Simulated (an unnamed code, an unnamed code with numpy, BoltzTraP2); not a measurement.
# Strain and the band edges of CaGaSiH, part 2 of 2

What does a small strain do to the gap and valleys of CaGaSiH?

unnamed code; DFT PBEsol, scalar-relativistic, plane waves, PAW.

So far. Step 5 (Strained cell: uniform, -0.5 %): The pressure is -1.46 GPa.

**8. Strained cell: along z, +0.5 %**

A stretch along z gives the potentials and stresses for that axis.

The cell differs from the one that the last finished run ended in (a 4.071 → 4.091 Å, c 4.763 → 4.787 Å; other edges change by under 0.2 %).

The input, input.yaml:

```yaml
crystal:
  lattice:
    - [4.0911002717, 0.0, 0.0]
    - [-2.0455501358, 3.5429967647, 0.0]
    - [0.0, 0.0, 4.786614]
  atoms:
    - { symbol: Ca, position: [0.3333333333, 0.6666666667, -0.001879937] }
    - { symbol: Ga, position: [0.0, 0.0, 0.5564226701] }
    - { symbol: Si, position: [0.6666666667, 0.3333333333, 0.4350671662] }
    - { symbol: H, position: [0.0, 0.0, 0.9258901007] }
kpoints:
  mp_grid: { grid: [9, 9, 6] }
hamiltonian:
  xc: pbesol
scf:
  occupations: { method: gaussian, width: 0.01 }
  n_extra_bands: 7
output:
  forces: true
  stress: true
  eigenvalues: true
  eigenstates:
    kpoints:
      - [0.5, 0.5, 0.0]
      - [0.0, 0.5, 0.0]
      - [0.5, 0.0, 0.0]
      - [0.333333333, 0.333333333, 0.0]
      - [0.0, 0.0, 0.5]
  write_potential: true
  volumetric_format: npy
relax:
  adjacent_minimum: "off"
  f_tol: 0.002
  max_steps: 30
```

The run is started by

```bash
> dft run input.yaml --threads 2 --pin off --max-ram 5120MiB --backend cpu --events-out ev --progress --plain --runs-dir out
```

Numbers of over 12 decimals in the logs are rounded to 6 here.

Output:

```text
[...]
Crystal: 4 atoms, lattice volume = 69.381 Å³
Basis set: ecut = 420 eV, 1347 PW (Γ), exchange–correlation on 60×60×64 points (8 copies of the dense FFT grid, shifted against one another)
Bands: 21, of which v1, the nominal top of the filled ones, is band 14 counted from 1 (13 counted from 0)
Symmetry: 6 space group operations
[...]
--- Relaxed structure (6 steps of the walk, 4 accepted, 0 SCFs on fresh bases) ---
  F+E_penalty+E_count = -6175.73006526 eV   max|allowed force component| = 3.908e-5 eV/Å
  atoms:
    - { symbol: Ca, position: [0.333333, 0.666667, -0.00149719] }
    - { symbol: Ga, position: [0, 0, 0.556728] }
    - { symbol: Si, position: [0.666667, 0.333333, 0.435437] }
    - { symbol: H, position: [0, 0, 0.924832] }
[key lines of the parts left out:]
SCF converged after 5 iterations
Free energy (F): -6175.730065 eV
Fermi energy:    8.020372 eV
P = ⅓ Tr σ = -2.4660 GPa (-24.660 kbar)
```

Wall time 22 s (2 threads of Arm Neoverse V2, shared host); peak memory 0.43 GiB.

From the run's Fermi level; bands 1 to 14 are filled. Levels at the listed points:

```
    k1      k2   k3  band 12 (eV)  band 13 (eV)  band 14 (eV)  band 15 (eV)  band 16 (eV)  band 17 (eV)
   0.5     0.5    0        -3.606        -2.166        -1.242         0.068          1.19         2.107
     0     0.5    0        -3.606        -2.166        -1.242         0.068          1.19         2.107
   0.5       0    0        -3.606        -2.166        -1.242         0.068          1.19         2.107
0.3333  0.3333    0        -4.492        -3.136        -1.105        0.2378         1.955         3.127
     0       0  0.5       -0.4214       -0.4214       -0.1243         1.252         1.252         1.261
```

**9. Strained cell: along z, -0.5 %**

The same strain reversed: the difference of the two runs gives the linear term.

The cell differs from the one that the last finished run ended in (c 4.787 → 4.739 Å).

input.yaml: that of step 8 with these lines changed.

```diff
@@ -4,3 +4,3 @@
     - [-2.0455501358, 3.5429967647, 0.0]
-    - [0.0, 0.0, 4.786614]
+    - [0.0, 0.0, 4.738986]
   atoms:
```

Output:

```text
[...]
Crystal: 4 atoms, lattice volume = 68.690 Å³
Basis set: ecut = 420 eV, 1347 PW (Γ), exchange–correlation on 60×60×64 points (8 copies of the dense FFT grid, shifted against one another)
Bands: 21, of which v1, the nominal top of the filled ones, is band 14 counted from 1 (13 counted from 0)
Symmetry: 6 space group operations
[...]
--- Relaxed structure (5 steps of the walk, 5 accepted, 0 SCFs on fresh bases) ---
  F+E_penalty+E_count = -6175.73987496 eV   max|allowed force component| = 7.517e-5 eV/Å
  atoms:
    - { symbol: Ca, position: [0.333333, 0.666667, -0.00225557] }
    - { symbol: Ga, position: [0, 0, 0.556034] }
    - { symbol: Si, position: [0.666667, 0.333333, 0.434793] }
    - { symbol: H, position: [0, 0, 0.926929] }
[key lines of the parts left out:]
SCF converged after 4 iterations
Free energy (F): -6175.739875 eV
Fermi energy:    8.129234 eV
P = ⅓ Tr σ = -2.1509 GPa (-21.509 kbar)
```

Elapsed: 18 s, on 2 threads; peak memory 0.42 GiB; 35 s of CPU time.

From the run's Fermi level; bands 1 to 14 are filled. Levels at the listed points:

```
    k1      k2   k3  band 12 (eV)  band 13 (eV)  band 14 (eV)  band 15 (eV)  band 16 (eV)  band 17 (eV)
   0.5     0.5    0         -3.58        -2.208         -1.23        0.0435          1.23         2.169
     0     0.5    0         -3.58        -2.208         -1.23        0.0435          1.23         2.169
   0.5       0    0         -3.58        -2.208         -1.23        0.0435          1.23         2.169
0.3333  0.3333    0        -4.538        -3.095        -1.092        0.2387         1.997         3.105
     0       0  0.5       -0.4547       -0.4547       -0.0985         1.208         1.208         1.247
```

**10. Deformation potentials**

Levels of different cells share no zero. Differences between bands need none; single edges are taken against the potential at the nuclei and a deep semicore band.

This step: DFT PBEsol, scalar-relativistic, plane waves, PAW (unnamed code with numpy post-processing).

This step gave:

| Item | Value |
| --- | --- |
| modulus for uniform scaling (Voigt) | 54.8 GPa |
| conduction volume potential | 3.574 eV, from the deepest semicore band |
| valence volume potential | 2.947 eV, from the deepest semicore band |
| longitudinal constants | 144.6, 144.6, 61.4 GPa, along x, y and z of the run's Cartesian frame, ions relaxed |
| effective acoustic potentials | 5.03, 2.84 eV, electrons and holes, as the scattering model takes them: the volume part, with a shear part where a uniaxial potential or b and d were obtained; below cubic symmetry the r.m.s. over the strain directions that were run, each counted once |
| bulk modulus | 44.6 GPa |
| volume deformation potential of the gap | 0.626 eV, dE_gap/dlnV |
| pressure coefficient of the gap | -57.1 meV/GPa |

Central differences at +-0.005; hydro per unit volume strain; mean over a degenerate set; potential at the nuclei: smooth potential under a Gaussian of 0.2 Å, mean over atoms; neither reference gives absolute potentials. Deformation, by row:

```
strain        band  point  kx (Å⁻¹)  ky (Å⁻¹)  kz (Å⁻¹)  dE/d(strain), from the electrostatic potential at the nuclei (eV)  the same from the deepest semicore band (eV)  lowest branch less the mean (eV)  highest branch less the mean (eV)
 hydro  conduction      M    -0.768     0.443         0                                                              0.741                                         3.574                                 -                                  -
 hydro  conduction      K    -1.024         0         0                                                              2.143                                         4.976                                 -                                  -
 hydro     valence      A         0         0     -0.66                                                              0.114                                         2.947                                 -                                  -
    xx  conduction      M    -0.768     0.443         0                                                              1.731                                         4.046                                 -                                  -
    xx  conduction      M         0    -0.887         0                                                             -3.697                                        -1.382                                 -                                  -
    xx  conduction      K    -1.024         0         0                                                              3.297                                         5.613                                 -                                  -
    xx     valence      A         0         0     -0.66                                                              1.506                                         3.822                                 -                                  -
    zz  conduction      M    -0.768     0.443         0                                                              2.384                                         6.247                                 -                                  -
    zz  conduction      K    -1.024         0         0                                                             -0.152                                          3.71                                 -                                  -
    zz     valence      A         0         0     -0.66                                                             -2.638                                         1.224                                 -                                  -
```

One per cent more volume, by uniform scaling, moves the gap of 0.17 eV by +6 meV.

**11. Summary of results**

```yaml
modulus_for_uniform_scaling_voigt: 54.8 GPa
conduction_volume_potential: 3.574 eV, from the deepest semicore band
valence_volume_potential: 2.947 eV, from the deepest semicore band
longitudinal_constants: 144.6, 144.6, 61.4 GPa, along x, y and z of the run's Cartesian frame, ions relaxed
effective_acoustic_potentials: 5.03, 2.84 eV, electrons and holes, as the scattering model takes them: the volume part, with a shear part where a uniaxial potential or b and d were obtained; below cubic symmetry the r.m.s. over the strain directions that were run, each counted once
bulk_modulus: 44.6 GPa
volume_deformation_potential_of_the_gap: 0.626 eV, dE_gap/dlnV
pressure_coefficient_of_the_gap: -57.1 meV/GPa
```

**Reading.** The gap changes by 0.63 eV per unit of uniform volume strain, and by -57 meV per GPa of hydrostatic pressure. Uniform shrinking of the cell narrows the gap. Pressure strains the axes unevenly, the soft one most, so the pressure coefficient follows from the strain along each axis and is not the volume potential over the bulk modulus. Differences between bands need no reference. Shifts of a single edge depend on the reference, and neither one used here is absolute. Spin–orbit coupling is left out, which can shift and split bands of the heavier elements. The cell is held at the given size, where this functional leaves a pressure of -2.3 GPa; gaps, masses and elastic constants belong to that cell. Below cubic symmetry pressure strains the axes unequally, so the pressure coefficient is built from the potentials along the axes and differs from −a/B.

[Launcher and loader lines and one remark on files are left out of these logs.]

[Logs are printed without paths, hosts, clocks, repeated set-up lines and the standing remarks that a program may print on its own settings, such as how far it seeks lower states.]

[Hosts, paths, dates, database ids (printed as entryN), source tags and the programs' standing remarks are cut or masked in the printed files.]
